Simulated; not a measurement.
# Localised basis functions on SiO2(100) slab with Cu (78 atoms), part 2 of 3

Wanted: errors and times of a linear-scaling basis for SiO2(100) slab with Cu (78 atoms). A setting counts as converged where the r.m.s. difference of forces stays under 1 % of the r.m.s. force.

Kohn-Sham DFT, PBE+D3(BJ), PAW (set soft_2), plane waves.

The cell: 24 Si, 48 O and 6 Cu. Beside vacuum, support functions can miss their usual error bounds without a warning. The main run has no spin polarisation.

So far. Step 3 (Support functions medium): Forces differ from the reference by 1.2 meV/Å r.m.s., 0.055 % of their size, well within a tolerance of 1 %; the energy by -5.0 meV/atom. It took 4.4 min and 21 cycles; the reference's time can't be set against it, since the two runs asked for unlike analyses. The two runs also began from different starting densities, which bears on cycles and time.

### 4. Support functions low

The cell is solved in localised support functions.

This step: Kohn-Sham DFT, PBE+D3(BJ), PAW (set soft_2), localised support functions (low).

Input file input.yaml:

```yaml
crystal:
  lattice:
    - [15.48, 0.0, 0.0]
    - [0.0, 8.36, 0.0]
    - [0.0, 0.0, 23.033]
  atoms:
    [... the 78 atom lines of step 2 ...]
kpoints:
  mp_grid: { grid: [1, 2, 1] }
hamiltonian:
  xc: pbe
  dispersion: d3bj
scf:
  occupations: { method: fermi_dirac, width: 0.025 }
  eigensolver: { kind: { support_functions: { accuracy: low } } }
  mixing: { beta: 0.2 }
  max_iter: 150
output:
  forces: true
```

On the command line:

```bash
dft run input.yaml --threads 4 --pin off --max-ram 8192MiB --backend cpu --events-out ev --progress --plain --runs-dir out
```

Numbers of over 12 decimals in the logs are rounded to 6 here.

The log of the run:

```text
[...]
Crystal: 78 atoms, lattice volume = 2980.765 Å³
Basis set: ecut = 420 eV, 58201 PW (Γ), exchange–correlation on 240×120×360 points (8 copies of the dense FFT grid, shifted against one another)
Bands: 299, of which v1, the nominal top of the filled ones, is band 249 counted from 1 (248 counted from 0)
Symmetry: 1 space group operations
k-points: 2
[...]
SCF iter   1: F=—  HF=-82279.010212 eV  |F-HF|=—  |Δ(HF+E_count)|=         —  Δρ=9.33e-2  dr2=4.09e2  ethr=1.00e-1
[...]
SCF iter  17: F=—  HF=-82252.534563 eV  |F-HF|=—  |Δ(HF+E_count)|=   6.04e-4  Δρ=4.20e-5  dr2=4.46e-5  ethr=1.86e-8  κ⁻¹=1.6e-5(r=7)
SCF iter  18: F=-82252.535100 eV  HF=-82252.535079 eV  |F-HF|=2.14e-5  |Δ(HF+E_count)|=   5.15e-4  Δρ=2.40e-5  dr2=1.48e-5  ethr=8.96e-9
SCF 1 converged in 18 iterations: F = -82252.542481 eV  dr2 = 1.48e-5
[...]
SCF converged after 18 iterations
[...]
Free energy (F): -82252.542481 eV
[...]
Internal energy: -82252.520013 eV  (E = F + TS)
E sigma→0 (E₀):  -82252.531247 eV
Entropy (-TS):   -0.022469 eV (-0.288 meV/atom)
Fermi energy:    -0.818978 eV
[...]
Σ components = -82252.542481   (vs F -82252.542481, Δ=0.00e0)
--- Forces (eV/Å), atoms counted from 1 ---
  atom   1  Si    -0.71916051     0.04396154     0.15911654
  atom   2  Si    -0.62075735    -0.74753237     0.78062051
  atom   3  Si     0.07554784     0.01531789     0.61783909
  atom   4  Si     0.83082387     0.48869113    -0.52967971
[...]
atom  78  Cu    -0.04083200     0.76256693     0.28190457
  max |Σ_I F_I| component: 4.20e-4 eV/Å
--- Band table (eV) ---
[...]
```

The job ended after 3.9 min (4 threads of Intel Xeon Platinum 8259CL at 2.50GHz (Skylake/Cascade Lake), shared host; peak memory 5.5 GiB; 15 min of CPU time).

Keys that differ from the reference: support_functions.accuracy = "low", scf.max_iter = 150 and scf.mixing.beta = 0.2.

Forces differ from the reference by 1.2 meV/Å r.m.s., 0.057 % of their size, well within a tolerance of 1 %; the energy by -5.0 meV/atom. It took 3.9 min and 18 cycles; the reference's time can't be set against it, since the two runs asked for unlike analyses. The two runs also began from different starting densities, which bears on cycles and time.

### 5. Support functions medium, radius 3.88 Å

The radius confines each support function; a larger one gives more freedom and more work per atom. Besides, the program derives a nominal cutoff of 464 eV for this run, against the reference's 420.

This step: Kohn-Sham DFT, PBE+D3(BJ), PAW (set soft_2), localised support functions (medium).

input.yaml, the sections that differ from step 4:

```yaml
scf:
  occupations: { method: fermi_dirac, width: 0.025 }
  eigensolver: { kind: { support_functions: { accuracy: medium, radius: 3.88 } } }
  mixing: { beta: 0.2 }
  max_iter: 150
# crystal, kpoints, hamiltonian, output: as in step 4
```

The log of the run:

```text
[...]
Crystal: 78 atoms, lattice volume = 2980.765 Å³
Basis set: ecut = 464 eV, 67587 PW (Γ), exchange–correlation on 240×120×360 points (8 copies of the dense FFT grid, shifted against one another)
Bands: 299, of which v1, the nominal top of the filled ones, is band 249 counted from 1 (248 counted from 0)
Symmetry: 1 space group operations
k-points: 2
[...]
Eigensolver: Support functions (medium, 90×48×144 points, laid for a spacing of at most 0.183426 Å, radius 3.880000 Å, 79 sites without an atom, 1 species' potentials softened for the grid, 3 wholly corrected for its errors in the mean over positions, 3 with the egg-box correction, energy correction by stochastic trace)
[...]
SCF iter   1: F=—  HF=-82278.563893 eV  |F-HF|=—  |Δ(HF+E_count)|=         —  Δρ=9.28e-2  dr2=4.02e2  ethr=1.00e-1
[...]
SCF iter  24: F=—  HF=-82252.534728 eV  |F-HF|=—  |Δ(HF+E_count)|=   3.28e-4  Δρ=8.33e-6  dr2=1.87e-6  ethr=1.17e-9  κ⁻¹=2.1e-5(r=7)
SCF iter  25: F=-82252.534732 eV  HF=-82252.534731 eV  |F-HF|=1.09e-6  |Δ(HF+E_count)|=   2.01e-6  Δρ=3.83e-6  dr2=5.41e-7  ethr=3.75e-10
SCF 1 converged in 25 iterations: F = -82252.542586 eV  dr2 = 5.41e-7
[...]
SCF converged after 25 iterations
[...]
Free energy (F): -82252.542586 eV
[...]
Internal energy: -82252.520117 eV  (E = F + TS)
E sigma→0 (E₀):  -82252.531351 eV
Entropy (-TS):   -0.022469 eV (-0.288 meV/atom)
Fermi energy:    -0.819207 eV
[...]
Σ components = -82252.542586   (vs F -82252.542586, Δ=0.00e0)
--- Forces (eV/Å), atoms counted from 1 ---
  atom   1  Si    -0.71924358     0.04400675     0.15934985
  atom   2  Si    -0.62045154    -0.74762511     0.78077420
  atom   3  Si     0.07608690     0.01538834     0.61808259
  atom   4  Si     0.83059130     0.48877656    -0.52955776
[...]
atom  78  Cu    -0.04049685     0.76251965     0.28254032
  max |Σ_I F_I| component: 2.23e-3 eV/Å
--- Band table (eV) ---
[...]
```

Elapsed: 4.8 min, on 4 threads; peak memory 5.5 GiB.

Keys that differ from the reference: support_functions.accuracy = "medium", support_functions.radius = 3.88, scf.max_iter = 150 and scf.mixing.beta = 0.2.

Forces differ from the reference by 1.2 meV/Å r.m.s., 0.055 % of their size, well within a tolerance of 1 %; the energy by -5.0 meV/atom. It took 4.8 min and 25 cycles; the reference's time can't be set against it, since the two runs asked for unlike analyses. The two runs also began from different starting densities, which bears on cycles and time.

### 6. Support functions medium, radius 4.2 Å

The radius confines each support function; a larger one gives more freedom and more work per atom. Besides, the program derives a nominal cutoff of 464 eV for this run, against the reference's 420.

input.yaml, the sections that differ from step 5:

```yaml
scf:
  occupations: { method: fermi_dirac, width: 0.025 }
  eigensolver: { kind: { support_functions: { accuracy: medium, radius: 4.2 } } }
  mixing: { beta: 0.2 }
  max_iter: 150
# crystal, kpoints, hamiltonian, output: as in step 5
```

The log of the run:

```text
[...]
Crystal: 78 atoms, lattice volume = 2980.765 Å³
Basis set: ecut = 464 eV, 67587 PW (Γ), exchange–correlation on 240×120×360 points (8 copies of the dense FFT grid, shifted against one another)
Bands: 299, of which v1, the nominal top of the filled ones, is band 249 counted from 1 (248 counted from 0)
Symmetry: 1 space group operations
k-points: 2
[...]
SCF iter   1: F=—  HF=-82279.686751 eV  |F-HF|=—  |Δ(HF+E_count)|=         —  Δρ=9.41e-2  dr2=4.18e2  ethr=1.00e-1
[...]
SCF iter  21: F=—  HF=-82252.537617 eV  |F-HF|=—  |Δ(HF+E_count)|=   2.55e-4  Δρ=7.93e-6  dr2=2.40e-6  ethr=1.14e-9  κ⁻¹=2.9e-6(r=7)
SCF iter  22: F=-82252.537619 eV  HF=-82252.537617 eV  |F-HF|=2.10e-6  |Δ(HF+E_count)|=   8.80e-8  Δρ=3.72e-6  dr2=3.97e-7  ethr=4.81e-10
SCF 1 converged in 22 iterations: F = -82252.542657 eV  dr2 = 3.97e-7
[...]
SCF converged after 22 iterations
[...]
Free energy (F): -82252.542657 eV
[...]
Internal energy: -82252.520223 eV  (E = F + TS)
E sigma→0 (E₀):  -82252.531440 eV
Entropy (-TS):   -0.022434 eV (-0.288 meV/atom)
Fermi energy:    -0.819307 eV
[...]
Σ components = -82252.542657   (vs F -82252.542657, Δ=0.00e0)
--- Forces (eV/Å), atoms counted from 1 ---
  atom   1  Si    -0.71932127     0.04407338     0.15933421
  atom   2  Si    -0.62034003    -0.74755122     0.78063096
  atom   3  Si     0.07603647     0.01536811     0.61801520
  atom   4  Si     0.83060911     0.48868725    -0.52963458
[...]
atom  78  Cu    -0.04070927     0.76247207     0.28225868
  max |Σ_I F_I| component: 8.32e-4 eV/Å
--- Band table (eV) ---
[...]
```

The job ended after 4 min (4 threads; peak memory 5.8 GiB; 16 min of CPU time).

Keys that differ from the reference: support_functions.accuracy = "medium", support_functions.radius = 4.2, scf.max_iter = 150 and scf.mixing.beta = 0.2.

Forces differ from the reference by 1.1 meV/Å r.m.s., 0.052 % of their size, well within a tolerance of 1 %; the energy by -5.0 meV/atom. It took 4 min and 22 cycles; the reference's time can't be set against it, since the two runs asked for unlike analyses. The two runs also began from different starting densities, which bears on cycles and time.

### 7. The ladder side by side

Differences are against the plane-wave reference (Kohn-Sham DFT, PBE+D3(BJ), PAW (set soft_2), plane waves), whose r.m.s. force component is 2.12 eV/Å. Energies are set beside the reference only for runs with its functional, potentials and electron count. Times are for 4 threads of Intel Xeon Platinum 8259CL at 2.50GHz (Skylake/Cascade Lake), shared host. The reference's time includes the DOS, ELF and grids, which some other runs skip.

| run | Δ force, r.m.s. (meV/Å) | share of r.m.s. force (%) | Δ energy (meV/atom) | cycles | time | host memory (GiB) |
| --- | --- | --- | --- | --- | --- | --- |
| reference | - | - | - | 13 | 1.7 min | 5.6 |
| support functions medium | 1.16 | 0.0548 | -5.03 | 21 | 4.4 min | 5.8 |
| support functions low | 1.20 | 0.0568 | -5.03 | 18 | 3.9 min | 5.5 |
| support functions medium, radius 3.88 Å | 1.18 | 0.0554 | -5.03 | 25 | 4.8 min | 5.5 |
| support functions medium, radius 4.2 Å | 1.10 | 0.052 | -5.03 | 22 | 4 min | 5.8 |

### 8. The reference in detail

The comparisons rest on this run, so its electronic structure is set out here.

Neighbours are counted within 2.16 Å (O-Si), 2.38 Å (O-Cu), cutoffs set anew for this text.

Length of the force by element and coordination:

| element | coordination | atoms | mean length of the force (eV/Å) | spread | least | most |
| --- | --- | --- | --- | --- | --- | --- |
| Cu | all | 6 | 0.898 | 0.0949 | 0.814 | 1.10 |
| O | all | 48 | 4.54 | 0.548 | 3.32 | 5.55 |
| O | 2 | 42 | 4.67 | 0.446 | 3.61 | 5.55 |
| O | 3 | 6 | 3.62 | 0.215 | 3.32 | 3.84 |
| Si | all | 24 | 1.23 | 0.577 | 0.345 | 2.52 |

Löwdin charges by element and coordination (they lack the spilled electrons, 0.073 e an atom on average):

| element | coordination | atoms | mean charge (e) | spread | least | most |
| --- | --- | --- | --- | --- | --- | --- |
| Cu | all | 6 | 0.200 | 0.0134 | 0.185 | 0.227 |
| O | all | 48 | -0.675 | 0.0212 | -0.734 | -0.643 |
| O | 2 | 42 | -0.668 | 0.0098 | -0.686 | -0.643 |
| O | 3 | 6 | -0.725 | 0.0055 | -0.734 | -0.717 |
| Si | all | 24 | 1.54 | 0.0328 | 1.45 | 1.58 |

By region:

| region | atoms | mean length of the force (eV/Å) |
| --- | --- | --- |
| slab | 72 | 3.43 |
| Cu adsorbates | 6 | 0.898 |

Density of states as counts of states in windows of 1 eV (from the Fermi level), total and the larger projections:

| from (eV) | to (eV) | total | slab | O p | Si p | Cu adsorbates | Cu d | Si s |
| --- | --- | --- | --- | --- | --- | --- | --- | --- |
| -18 | -10 | 0.0 | 0.0 | 0.0 | 0.0 | 0.0 | 0.0 | 0.0 |
| -10 | -9 | 21.0 | 20.6 | 11.4 | 0.2 | 0.2 | 0.1 | 7.4 |
| -9 | -8 | 23.4 | 22.9 | 12.7 | 0.6 | 0.1 | 0.1 | 6.1 |
| -8 | -7 | 22.4 | 21.7 | 14.8 | 3.6 | 0.3 | 0.2 | 1.5 |
| -7 | -6 | 55.9 | 54.8 | 40.9 | 11.9 | 0.3 | 0.2 | 0.7 |
| -6 | -5 | 41.4 | 40.1 | 34.8 | 4.2 | 0.6 | 0.4 | 0.4 |
| -5 | -4 | 70.2 | 68.5 | 64.7 | 2.7 | 0.3 | 0.2 | 0.1 |
| -4 | -3 | 48.5 | 47.6 | 46.4 | 0.7 | 0.1 | 0.1 | 0.0 |
| -3 | -2 | 6.3 | 5.2 | 5.1 | 0.0 | 1.1 | 0.6 | 0.0 |
| -2 | -1 | 53.5 | 0.9 | 0.6 | 0.1 | 52.5 | 50.7 | 0.1 |
| -1 | 0 | 11.8 | 2.3 | 1.1 | 0.1 | 9.3 | 6.8 | 0.7 |
| 0 | 1 | 9.8 | 7.1 | 2.7 | 0.3 | 1.9 | 0.2 | 3.5 |
| 1 | 2 | 19.9 | 15.0 | 6.0 | 0.9 | 3.5 | 0.2 | 7.0 |
| 2 | 3 | 25.2 | 20.8 | 8.0 | 4.4 | 0.4 | 0.1 | 7.7 |
| 3 | 4 | 58.7 | 48.4 | 10.5 | 29.6 | 0.4 | 0.1 | 4.6 |

The curve was stored every 0.10 eV, coarse against its broadening of 0.08 eV, so these counts are rough.

Between -26 and -18 eV lie 96 more states.

The stored curve holds about 450 of the 498 electrons; the rest, give or take the few that broadening carries across the Fermi level, lie in deeper levels below its range.

The levels nearest the highest filled one (over half full), pooled over k-points and spins:

| level less the highest filled one (eV) | occupation |
| --- | --- |
| -0.539 | 2 |
| -0.445 | 2 |
| -0.0516 | 1.98 |
| -0.0256 | 1.95 |
| -0.0255 | 1.95 |
| 0 | 1.87 |
| 0.115 | 0.247 |
| 0.542 | 0 |
| 0.566 | 0 |
| 0.584 | 0 |
| 0.820 | 0 |
| 0.871 | 0 |

Planar average of the electrostatic potential energy along the normal, with the Fermi level as zero, after a running mean with a triangular window 4 Å wide at its base:

| height (Å) | potential energy (eV) |
| --- | --- |
| 0.0 | 4.76 |
| 0.7 | 4.80 |
| 1.3 | 4.84 |
| 2.0 | 4.89 |
| 2.6 | 4.92 |
| 3.3 | 4.95 |
| 3.9 | 4.84 |
| 4.6 | 4.18 |
| 5.2 | 3.10 |
| 5.9 | 1.24 |
| 6.5 | -0.20 |
| 7.2 | -1.41 |
| 7.9 | -1.89 |
| 8.5 | -1.95 |
| 9.2 | -1.93 |
| 9.8 | -1.92 |
| 10.5 | -1.93 |
| 11.1 | -1.95 |
| 11.8 | -2.00 |
| 12.4 | -2.05 |
| 13.1 | -2.09 |
| 13.7 | -1.86 |
| 14.4 | -1.08 |
| 15.0 | -0.21 |
| 15.7 | 0.64 |
| 16.4 | 0.99 |
| 17.0 | 1.19 |
| 17.7 | 1.97 |
| 18.3 | 2.86 |
| 19.0 | 3.90 |
| 19.6 | 4.36 |
| 20.3 | 4.55 |
| 20.9 | 4.61 |
| 21.6 | 4.66 |
| 22.2 | 4.70 |
| 22.9 | 4.75 |

Electrostatic potential energy in the ca plane at fractional y = 0.384, with atoms of O and Cu within 0.2 Å of it. With pseudopotentials it is smooth inside the atoms' cores, unlike the true potential.

Ten even steps from '0' (-44 eV) to '9' (4 eV), each cell a mean:
```
99999988731389999998884126840016899999999999
99999877778999999987777889987789999999999999
99998777788999999877778899999999999999999999
99961038899999996102888999999999999999999999
99972148889999997214888899999999999999999999
99999877678999999987767899999999999999999999
99999887777899999988777789986568999999999999
99999998820169999998883015730005899999999999
99999988842379999998884126841026899999999999
99999877788999999987667889998889999999999999
99998777788999999877777899999999999999999999
99971027899999996102788999999999999999999999
99983248899999998324888999999999999999999999
99999887788999999988777899999999999999999999
99999887777899999988777789986578999999999999
99999998720169999999882015730005899999999999
99999988842389999998884127841026999999999999
99999887788999999987777899988889999999999999
99998777788999999877777899999999999999999999
99961028899999997102788999999999999999999999
99973248889999998424888999999999999999999999
99999876678999999988777899999999999999999999
99999877777899999988777789986678999999999999
99999988720179999998883015830005899999999999
```
Columns run along c (16.0 Å, from fractional 0.28 to 0.98 of the cell; values clipped at the 3rd and 97th percentile), rows up along a (15.5 Å). Atoms in or near the plane, at fractional coordinates: O at (0.45, 0.00), O at (0.36, 0.17), O at (0.65, 0.00), O at (0.57, 0.17), O at (0.45, 0.33), O at (0.36, 0.50), O at (0.65, 0.33), O at (0.57, 0.50), O at (0.45, 0.67), O at (0.36, 0.83), O at (0.65, 0.66), O at (0.57, 0.83), Cu at (0.74, 0.33), Cu at (0.74, 0.67) and more.

Valence density in the ca plane at fractional y = 0.384, with atoms of O and Cu within 0.2 Å of it. It is the smooth field of the valence electrons, not physical close to the nuclei.

Ten steps, logarithmic in the rise over the least value, from '0' (0 e/Å³) to '9' (36 e/Å³), each cell a mean:
```
00000000000000000135531000000013453226873100
00000000000000000111100000000011110001110000
00000000000001221100000000122110000000000000
00000000000024553100000002465310000000000000
00000000000024542100000002454210000000000000
00000000000001111100000000011110000000000000
00000000000000000112210000000011221012321000
00000000000000000135641000000013554237984100
00000000000000000134531000000013453225873100
00000000000000000111100000000011110001110000
00000000000001221100000000122110000000000000
00000000000024653100000002465310000000000000
00000000000014542100000001454210000000000000
00000000000000111000000000011110000000000000
00000000000000000112210000000011221012321000
00000000000000000145541000000013554237984100
00000000000000000135531000000013553126873000
00000000000000000111100000000011110001110000
00000000000001221100000000122110000000000000
00000000000025653100000002465310000000000000
00000000000014542100000001344210000000000000
00000000000000111100000000011110000000000000
00000000000000000112210000000011221001221000
00000000000000000245541000000013554237984100
```
Columns run along c (16.0 Å, from fractional 0.14 to 0.83 of the cell), rows up along a (15.5 Å). Atoms in or near the plane, at fractional coordinates: O at (0.45, 0.00), O at (0.36, 0.17), O at (0.65, 0.00), O at (0.57, 0.17), O at (0.45, 0.33), O at (0.36, 0.50), O at (0.65, 0.33), O at (0.57, 0.50), O at (0.45, 0.67), O at (0.36, 0.83), O at (0.65, 0.66), O at (0.57, 0.83), Cu at (0.74, 0.33), Cu at (0.74, 0.67) and more.

Mean Löwdin charges: Cu +0.20, O -0.68, Si +1.54 e (they miss 1.1 % of the electrons, so they add up to more than the cell's charge). The potential slopes across the vacuum by 0.066 eV/Å: the slab bears a dipole, and with periodic images along the normal there is no flat vacuum level to read.

(Part 2 of 3 ends here.)

[Logs are printed without paths, hosts, clocks, repeated set-up lines and the standing remarks that a program may print on its own settings, such as how far it seeks lower states.]

[Hosts, paths, dates, database ids (printed as entryN), source tags and the programs' standing remarks are cut or masked in the printed files.]
